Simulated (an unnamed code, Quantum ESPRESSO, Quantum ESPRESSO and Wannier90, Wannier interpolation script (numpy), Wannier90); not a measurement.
# ZnAu: spin Hall conductivity from Wannier functions

Aim: the intrinsic spin Hall conductivity of ZnAu and its change with filling.

Method: PBE, plane waves, spinors with spin–orbit coupling; Wannier interpolation, in Quantum ESPRESSO and Wannier90.

## 1. The starting structure

The structure is cubic, space group Pm-3m (No. 221). Conventional cell: a = 3.147 Å, b = 3.147 Å, c = 3.147 Å, α = 90.00°, β = 90.00°, γ = 90.00°. Nearest to Zn lie 8 Au at 2.73 Å. Au has 8 Zn at 2.73 Å nearest. Farther neighbours are not listed.

The cell is taken from the Crystallography Open Database. 

## 2. SCF on spinors

A spin Hall current needs spin–orbit coupling here, so the states are spinors from the start. The run fixes the density and the energy scale for the windows of the Wannier step.

scf.in reads:

```
&control
  calculation = 'scf', prefix = 'w', outdir = './tmp', pseudo_dir = './pseudo'
/
&system
  ibrav = 0, nat = 2, ntyp = 2
  ecutwfc = 71
  occupations = 'smearing', smearing = 'fd', degauss = 0.003675
  nbnd = 55
  noncolin = .true., lspinorb = .true.
/
&electrons
  conv_thr = 1e-09, mixing_beta = 0.7, mixing_mode = 'plain', electron_maxstep = 100
/
CELL_PARAMETERS angstrom
 3.14700000 0.00000000 0.00000000
 0.00000000 3.14700000 0.00000000
 0.00000000 0.00000000 3.14700000
ATOMIC_SPECIES
 Zn 1.0 Zn.upf
 Au 1.0 Au.upf
ATOMIC_POSITIONS crystal
 Zn 0.50000000 0.50000000 0.50000000
 Au 0.00000000 0.00000000 0.00000000
K_POINTS automatic
 9 9 9 0 0 0
```

The run is started by

```bash
$ OMP_NUM_THREADS=1 mpirun -n 2 pw.x -nk 2 -in scf.in > scf.out
```

Log:

```text
[excerpt: banner, timings and solver notes left out]
Program PWSCF v.7.5 starts
     bravais-lattice index     =            0
     lattice parameter (alat)  =       5.9470  a.u.
     unit-cell volume          =     210.3230 (a.u.)^3
     number of atoms/cell      =            2
     number of atomic types    =            2
     number of electrons       =        39.00
     number of Kohn-Sham states=           55
     kinetic-energy cutoff     =      71.0000  Ry
     charge density cutoff     =     284.0000  Ry
     scf convergence threshold =      1.0E-09
     mixing beta               =       0.7000
     number of iterations used =            8  plain     mixing
     Exchange-correlation= PBE
                           (   1   4   3   4   0   0   0)
     Non magnetic calculation with spin-orbit
     celldm(1)=   5.946968  celldm(2)=   0.000000  celldm(3)=   0.000000
     celldm(4)=   0.000000  celldm(5)=   0.000000  celldm(6)=   0.000000
     crystal axes: (cart. coord. in units of alat)
               a(1) = (   1.000000   0.000000   0.000000 )
               a(2) = (   0.000000   1.000000   0.000000 )
               a(3) = (   0.000000   0.000000   1.000000 )
     reciprocal axes: (cart. coord. in units 2 pi/alat)
               b(1) = (  1.000000  0.000000  0.000000 )
               b(2) = (  0.000000  1.000000  0.000000 )
               b(3) = (  0.000000  0.000000  1.000000 )
     PseudoPot. # 1 for Zn read from file:
     ./pseudo/Zn.upf
     Pseudo is Norm-conserving + core correction, Zval = 20.0
     Generated using ONCVPSP code by D. R. Hamann
     PseudoPot. # 2 for Au read from file:
     ./pseudo/Au.upf
     Pseudo is Norm-conserving + core correction, Zval = 19.0
     Generated using ONCVPSP code by D. R. Hamann
     atomic species   valence    mass     pseudopotential
     Zn               20.00     1.00000     Zn( 1.00)
     Au               19.00     1.00000     Au( 1.00)
     48 Sym. Ops., with inversion, found
   Cartesian axes
     site n.     atom                  positions (alat units)
         1        Zn     tau(   1) = (   0.5000000   0.5000000   0.5000000  )
         2        Au     tau(   2) = (   0.0000000   0.0000000   0.0000000  )
     number of k points=    35  Fermi-Dirac smearing, width (Ry)=  0.0037
                       cart. coord. in units 2pi/alat
        k(    1) = (   0.0000000   0.0000000   0.0000000), wk =   0.0013717
        k(    2) = (   0.0000000   0.0000000   0.1111111), wk =   0.0082305
[... cut ...]
   -60.5754 -60.5754 -50.7153 -50.7153 -34.2094 -34.2094 -34.2004 -34.2004
    11.0910  11.0910  11.2227  11.2227  11.3173  11.3173  11.6202  11.6202
    11.7967  11.7967  12.4420  12.4420  12.7927  12.7927  13.4634  13.4634
    15.0640  15.0640  15.5612  15.5612  17.9001  17.9001  19.8608  19.8608
    22.1269  22.1269  23.8138  23.8138  24.4204  24.4204  25.9521  25.9521
    28.5397  28.5397  30.5695  30.5695  40.6442  40.6442  41.7695
          k = 0.3333 0.4444 0.4444 (  2138 PWs)   bands (ev):
  -107.4246-107.4246 -87.0350 -87.0350 -63.6414 -63.6414 -60.5758 -60.5758
   -60.5755 -60.5755 -50.7163 -50.7163 -34.2127 -34.2127 -34.2038 -34.2038
    11.1347  11.1347  11.2267  11.2267  11.3139  11.3139  11.5895  11.5895
    11.9342  11.9342  12.4565  12.4565  12.6518  12.6518  13.2930  13.2930
    15.3367  15.3367  15.8505  15.8505  19.1293  19.1293  20.8588  20.8588
    20.9022  20.9022  22.3377  22.3377  25.0126  25.0126  26.0453  26.0453
    27.2528  27.2528  28.5767  28.5767  42.2280  42.2281  42.8951
          k = 0.4444 0.4444 0.4444 (  2152 PWs)   bands (ev):
  -107.4246-107.4246 -87.0348 -87.0348 -63.6416 -63.6416 -60.5759 -60.5759
   -60.5757 -60.5757 -50.7174 -50.7174 -34.2116 -34.2116 -34.2116 -34.2116
    11.2116  11.2116  11.2500  11.2500  11.3720  11.3720  11.8787  11.8787
    11.9215  11.9215  12.3040  12.3040  12.3909  12.3909  13.0547  13.0547
    15.8358  15.8358  15.9020  15.9020  20.2808  20.2808  20.7604  20.7604
    22.1085  22.1085  22.9217  22.9217  23.6711  23.6711  25.3617  25.3617
    25.4485  25.4485  26.6047  26.6047  44.7013  44.7094  44.7382
     the Fermi energy is    19.0942 ev
!    total energy              =    -713.46728458 Ry
     estimated scf accuracy    <          1.4E-10 Ry
     smearing contrib. (-TS)   =      -0.00037843 Ry
     internal energy E=F+TS    =    -713.46690615 Ry
     The total energy is F=E-TS. E is the sum of the following terms:
     one-electron contribution =    -341.29701897 Ry
     hartree contribution      =     189.04403525 Ry
     xc contribution           =     -95.65657187 Ry
     ewald contribution        =    -465.55735056 Ry
     convergence has been achieved in   9 iterations
     XML data file, charge density, pseudopotentials, collected wavefunctions
     Called by init_run:
     Called by electrons:
     Called by c_bands:
     Called by *egterg:
     Called by h_psi:
                                        0.00s GPU  (     666 calls)
     General routines
     Parallel routines
=------------------------------------------------------------------------------=
   JOB DONE.
=------------------------------------------------------------------------------=
=------------------------------------------------------------------------------=
   JOB DONE.
=------------------------------------------------------------------------------=
```

Wall time 41 s (2 MPI ranks of Arm Neoverse V2, shared host).

Read from the output:

```
Fermi energy : 19.09 eV
```

The run, held to time reversal, converged; its Fermi energy lies at 19.09 eV on this program's zero.

## 3. States along a path

A path that lies mostly off the mesh serves as the test of the interpolation.

bands.in reads:

```
&control
  calculation = 'bands', prefix = 'w', outdir = './tmp', pseudo_dir = './pseudo', verbosity = 'low'
/
&system
  ibrav = 0, nat = 2, ntyp = 2
  ecutwfc = 71
  occupations = 'smearing', smearing = 'fd', degauss = 0.003675
  nbnd = 55
  noncolin = .true., lspinorb = .true.
/
&electrons
  conv_thr = 1e-09, mixing_beta = 0.7, mixing_mode = 'plain', electron_maxstep = 100, diago_full_acc = .true.
/
CELL_PARAMETERS angstrom
 3.14700000 0.00000000 0.00000000
 0.00000000 3.14700000 0.00000000
 0.00000000 0.00000000 3.14700000
ATOMIC_SPECIES
 Zn 1.0 Zn.upf
 Au 1.0 Au.upf
ATOMIC_POSITIONS crystal
 Zn 0.50000000 0.50000000 0.50000000
 Au 0.00000000 0.00000000 0.00000000
K_POINTS crystal_b
6
 0.00000000 0.00000000 0.00000000 10
 0.00000000 0.50000000 0.00000000 10
 0.50000000 0.50000000 0.00000000 10
 0.00000000 0.00000000 0.00000000 10
 0.50000000 0.50000000 0.50000000 10
 0.00000000 0.50000000 0.00000000 10
```

The run is started by

```bash
$ OMP_NUM_THREADS=1 mpirun -n 2 pw.x -nk 2 -in bands.in > bands.out
```

Log:

```text
[excerpt: banner, timings and solver notes left out]
[banner, memory and clock lines left out]
     bravais-lattice index     =            0
     lattice parameter (alat)  =       5.9470  a.u.
     unit-cell volume          =     210.3230 (a.u.)^3
     number of atoms/cell      =            2
     number of atomic types    =            2
     number of electrons       =        39.00
     number of Kohn-Sham states=           55
     kinetic-energy cutoff     =      71.0000  Ry
     charge density cutoff     =     284.0000  Ry
     Exchange-correlation= PBE
[...]
-107.4250-107.4250 -87.0367 -87.0367 -63.6407 -63.6407 -60.5756 -60.5756
   -60.5739 -60.5739 -50.7086 -50.7086 -34.2029 -34.2029 -34.1615 -34.1615
    11.2393  11.2393  11.3068  11.3068  11.4400  11.4400  11.5649  11.5649
    11.6934  11.6934  11.8482  11.8482  12.8402  12.8402  13.5625  13.5625
    13.6593  13.6593  14.4313  14.4313  15.3838  15.3838  16.7944  16.7944
    29.0499  29.0499  29.4031  29.4031  30.0491  30.0491  30.4105  30.4105
    30.6587  30.6587  30.7011  30.7011  31.3521  31.3521  36.3283
     XML data file, pseudopotentials, collected wavefunctions
                                        0.00s GPU  (     878 calls)
                                        0.00s GPU  (     878 calls)
```

The job ended after 39 s (2 MPI ranks; 77 s of CPU time).

## 4. States on the Wannier mesh

This interface needs every point of a uniform mesh, without symmetry, and many empty states for the outer window.

nscf.in reads:

```
&control
  calculation = 'nscf', prefix = 'w', outdir = './tmp', pseudo_dir = './pseudo', verbosity = 'low'
/
&system
  ibrav = 0, nat = 2, ntyp = 2
  ecutwfc = 71
  occupations = 'smearing', smearing = 'fd', degauss = 0.003675
  nbnd = 90
  noncolin = .true., lspinorb = .true.
  nosym = .true., noinv = .true.
/
&electrons
  conv_thr = 1e-09, mixing_beta = 0.7, mixing_mode = 'plain', electron_maxstep = 100, diago_full_acc = .true.
/
CELL_PARAMETERS angstrom
 3.14700000 0.00000000 0.00000000
 0.00000000 3.14700000 0.00000000
 0.00000000 0.00000000 3.14700000
ATOMIC_SPECIES
 Zn 1.0 Zn.upf
 Au 1.0 Au.upf
ATOMIC_POSITIONS crystal
 Zn 0.50000000 0.50000000 0.50000000
 Au 0.00000000 0.00000000 0.00000000
K_POINTS crystal
64
 0.0000000000 0.0000000000 0.0000000000 0.01562500
 0.0000000000 0.0000000000 0.2500000000 0.01562500
 0.0000000000 0.0000000000 0.5000000000 0.01562500
 ... (the rest of the uniform mesh)
```

The run is started by

```bash
$ OMP_NUM_THREADS=1 mpirun -n 2 pw.x -nk 2 -in nscf.in > nscf.out
```

Log:

```text
[excerpt: banner, timings and solver notes left out]
[banner, memory and clock lines left out]
     bravais-lattice index     =            0
     lattice parameter (alat)  =       5.9470  a.u.
     unit-cell volume          =     210.3230 (a.u.)^3
     number of atoms/cell      =            2
     number of atomic types    =            2
     number of electrons       =        39.00
     number of Kohn-Sham states=           90
     kinetic-energy cutoff     =      71.0000  Ry
     charge density cutoff     =     284.0000  Ry
[...]
39.9226  39.9226  41.0259  41.0259  43.9174  43.9174  43.9443  43.9443
    45.2138  45.2138  45.9520  45.9520  47.0112  47.0112  48.6221  48.6221
    52.0430  52.0430  52.1330  52.1330  56.3338  56.3338  56.9272  56.9272
    58.6400  58.6400  58.7542  58.7542  59.8037  59.8037  59.9946  59.9946
    60.3457  60.3457
     the Fermi energy is    19.5195 ev
     (compare with:    19.0942 eV, computed in scf)
     XML data file, pseudopotentials, collected wavefunctions
                                        0.00s GPU  (    1211 calls)
                                        0.00s GPU  (    1211 calls)
```

Run time: 1.8 min. Hardware: 2 MPI ranks; 3.6 min of CPU time.

## 5. The interface to Wannier90

Overlaps between neighbouring points give spreads and the position operator; the spin matrices serve the spin current.

pw2wan.in reads:

```
&inputpp
  outdir = './tmp', prefix = 'w', seedname = 'w'
  write_mmn = .true., write_amn = .true., write_spn = .true., spn_formatted = .true.
/
```

The run is started by

```bash
$ OMP_NUM_THREADS=1 mpirun -n 2 pw2wannier90.x -in pw2wan.in > pw2wannier90.out
```

Log:

```text
[excerpt: banner, timings and solver notes left out]
[banner, memory and clock lines left out]
     Reading nscf_save data
     ./tmp/w.save/
     IMPORTANT: XC functional enforced from input :
     Exchange-correlation= PBE
                           (   1   4   3   4   0   0   0)
     Any further DFT definition will be discarded
     Please, verify this is what you really want
     Check: negative core charge=   -0.000003
     Reading collected, re-writing distributed wavefunctions
      Spin CASE ( non-collinear )
  Wannier mode is: standalone
  -----------------
[...]
0.500000    0.500000    0.500000  0  1  1    1.000000
[... cut ...]
  *** Compute  A projections
  Number of local k points =       64
  AMN calculated
  ---------------
  *** Compute  M
  ---------------
  Number of local k points =       64
  MMN calculated
  ------------------
  *** Compute  Spin
  ------------------
  Number of local k points =       64
  SPIN calculated
  *** Orbital terms are not computed
  *** SHC terms are not computed
  ----------------
  *** Write bands
  ----------------
  *** Plot info is not printed
  *** Parity info is not printed
  ------------
  *** Stop pp
  ------------
     Internal routines:
     Internal routines:
```

Run time: 29 s. Hardware: 2 MPI ranks; 57 s of CPU time.

## 6. Wannier90

The subspace is chosen for smoothness across the zone with the frozen states kept; with no localisation steps the functions are the projections of the trial orbitals on that subspace.

w.win reads:

```
num_wann = 36
num_bands = 74
exclude_bands = 1-16
dis_win_max = 57.56
dis_froz_max = 22.09
dis_num_iter = 100
dis_conv_tol = 1e-7
dis_mix_ratio = 0.8
num_iter = 0
conv_tol = 1e-6
conv_window = 4
num_print_cycles = 50
guiding_centres = true
spinors = true
spn_formatted = true
write_u_matrices = true
begin projections
f=0.500000,0.500000,0.500000:s;p;d
f=0.000000,0.000000,0.000000:s;p;d
end projections
begin unit_cell_cart
ang
 3.14700000 0.00000000 0.00000000
 0.00000000 3.14700000 0.00000000
 0.00000000 0.00000000 3.14700000
end unit_cell_cart
begin atoms_frac
Zn 0.50000000 0.50000000 0.50000000
Au 0.00000000 0.00000000 0.00000000
end atoms_frac
mp_grid = 4 4 4
begin kpoints
 0.0000000000 0.0000000000 0.0000000000
 0.0000000000 0.0000000000 0.2500000000
 0.0000000000 0.0000000000 0.5000000000
 ... (the rest of the uniform mesh)
end kpoints
```

The run is started by

```bash
$ OMP_NUM_THREADS=1 mpirun -n 2 wannier90.x w > wannier90.out
```

Log:

```text
[excerpt: banners, tables of k-points and intermediate centres left out]
                                    SYSTEM
                                    ------
                              Lattice Vectors (Ang)
                    a_1     3.147000   0.000000   0.000000
                    a_2     0.000000   3.147000   0.000000
                    a_3     0.000000   0.000000   3.147000
                   Unit Cell Volume:      31.16666  (Ang^3)
                        Reciprocal-Space Vectors (Ang^-1)
                    b_1     1.996563   0.000000   0.000000
                    b_2     0.000000   1.996563   0.000000
                    b_3     0.000000   0.000000   1.996563
 *----------------------------------------------------------------------------*
 |   Site       Fractional Coordinate          Cartesian Coordinate (Ang)     |
 +----------------------------------------------------------------------------+
 | zn   1   0.50000   0.50000   0.50000   |    1.57350   1.57350   1.57350    |
 | au   1   0.00000   0.00000   0.00000   |    0.00000   0.00000   0.00000    |
 *----------------------------------------------------------------------------*
                                ------------
                                K-POINT GRID
                                ------------
             Grid size =  4 x  4 x  4      Total points =   64
 *---------------------------------- MAIN ------------------------------------*
 |  Number of Wannier Functions               :                36             |
 |  Number of Objective Wannier Functions     :                36             |
 |  Number of input Bloch states              :                74             |
[... cut ...]
  WF centre and spread    4  (  1.573500,  1.573500,  1.573500 )     1.53908445
  WF centre and spread    5  (  1.573500,  1.573500,  1.573500 )     1.53908566
  WF centre and spread    6  (  1.573500,  1.573500,  1.573500 )     1.53908566
  WF centre and spread    7  (  1.573500,  1.573500,  1.573500 )     1.53908566
  WF centre and spread    8  (  1.573500,  1.573500,  1.573500 )     1.53908566
  WF centre and spread    9  (  1.573500,  1.573500,  1.573500 )     0.42600458
  WF centre and spread   10  (  1.573500,  1.573500,  1.573500 )     0.42600458
  WF centre and spread   11  (  1.573500,  1.573500,  1.573500 )     0.49666971
  WF centre and spread   12  (  1.573500,  1.573500,  1.573500 )     0.49666971
  WF centre and spread   13  (  1.573500,  1.573500,  1.573500 )     0.49666971
  WF centre and spread   14  (  1.573500,  1.573500,  1.573500 )     0.49666971
  WF centre and spread   15  (  1.573500,  1.573500,  1.573500 )     0.42600459
  WF centre and spread   16  (  1.573500,  1.573500,  1.573500 )     0.42600459
  WF centre and spread   17  (  1.573500,  1.573500,  1.573500 )     0.49666967
  WF centre and spread   18  (  1.573500,  1.573500,  1.573500 )     0.49666967
  WF centre and spread   19  (  0.000000, -0.000000, -0.000000 )     2.02264950
  WF centre and spread   20  ( -0.000000,  0.000000, -0.000000 )     2.02264950
  WF centre and spread   21  (  0.000000, -0.000000,  0.000000 )     1.99045268
  WF centre and spread   22  ( -0.000000,  0.000000, -0.000000 )     1.99045268
  WF centre and spread   23  ( -0.000000, -0.000000,  0.000000 )     1.99045665
  WF centre and spread   24  (  0.000000, -0.000000, -0.000000 )     1.99045665
  WF centre and spread   25  (  0.000000,  0.000000, -0.000000 )     1.99045665
  WF centre and spread   26  ( -0.000000, -0.000000,  0.000000 )     1.99045665
  WF centre and spread   27  (  0.000000,  0.000000,  0.000000 )     0.79941484
  WF centre and spread   28  (  0.000000, -0.000000,  0.000000 )     0.79941484
  WF centre and spread   29  ( -0.000000, -0.000000,  0.000000 )     0.79020480
  WF centre and spread   30  ( -0.000000,  0.000000,  0.000000 )     0.79020480
  WF centre and spread   31  (  0.000000,  0.000000,  0.000000 )     0.79020480
  WF centre and spread   32  (  0.000000, -0.000000, -0.000000 )     0.79020480
  WF centre and spread   33  ( -0.000000, -0.000000,  0.000000 )     0.79941487
  WF centre and spread   34  (  0.000000, -0.000000, -0.000000 )     0.79941487
  WF centre and spread   35  (  0.000000, -0.000000, -0.000000 )     0.79020515
  WF centre and spread   36  (  0.000000, -0.000000, -0.000000 )     0.79020515
  Sum of centres and spreads ( 28.323000, 28.323000, 28.323000 )    41.09119849
         Spreads (Ang^2)       Omega I      =    22.846760838
        ================       Omega D      =     0.000233601
                               Omega OD     =    18.244204054
    Final Spread (Ang^2)       Omega Total  =    41.091198493
 Writing checkpoint file w.chk... done
 *---------------------------------------------------------------------------*
 |                               PLOTTING                                    |
 *---------------------------------------------------------------------------*
 *===========================================================================*
 *===========================================================================*
 All done: wannier90 exiting
```

Numbers from this step:

```yaml
gauge_invariant_spread: 22.85 Å²
diagonal_spread: 2.34e-4 Å²
off_diagonal_spread: 18.24 Å²
total_spread: 41.09 Å²
```

(Part 1 of 2 ends here.)

[Logs and program files are shortened in this print: banners, set-up blocks, solver, clock and traceback lines can be left out without a mark of their own.]

[Logs are printed without paths, hosts, clocks, repeated set-up lines and the standing remarks that a program may print on its own settings, such as how far it seeks lower states.]

[Hosts, paths, dates, database ids (printed as entryN), source tags and the programs' standing remarks are cut or masked in the printed files.]

[Where a cell is said to come from a database of computed structures, the database is the Materials Project.]

[Lattice constants of own cells that a recipe calls measured were typed without a cited source.]
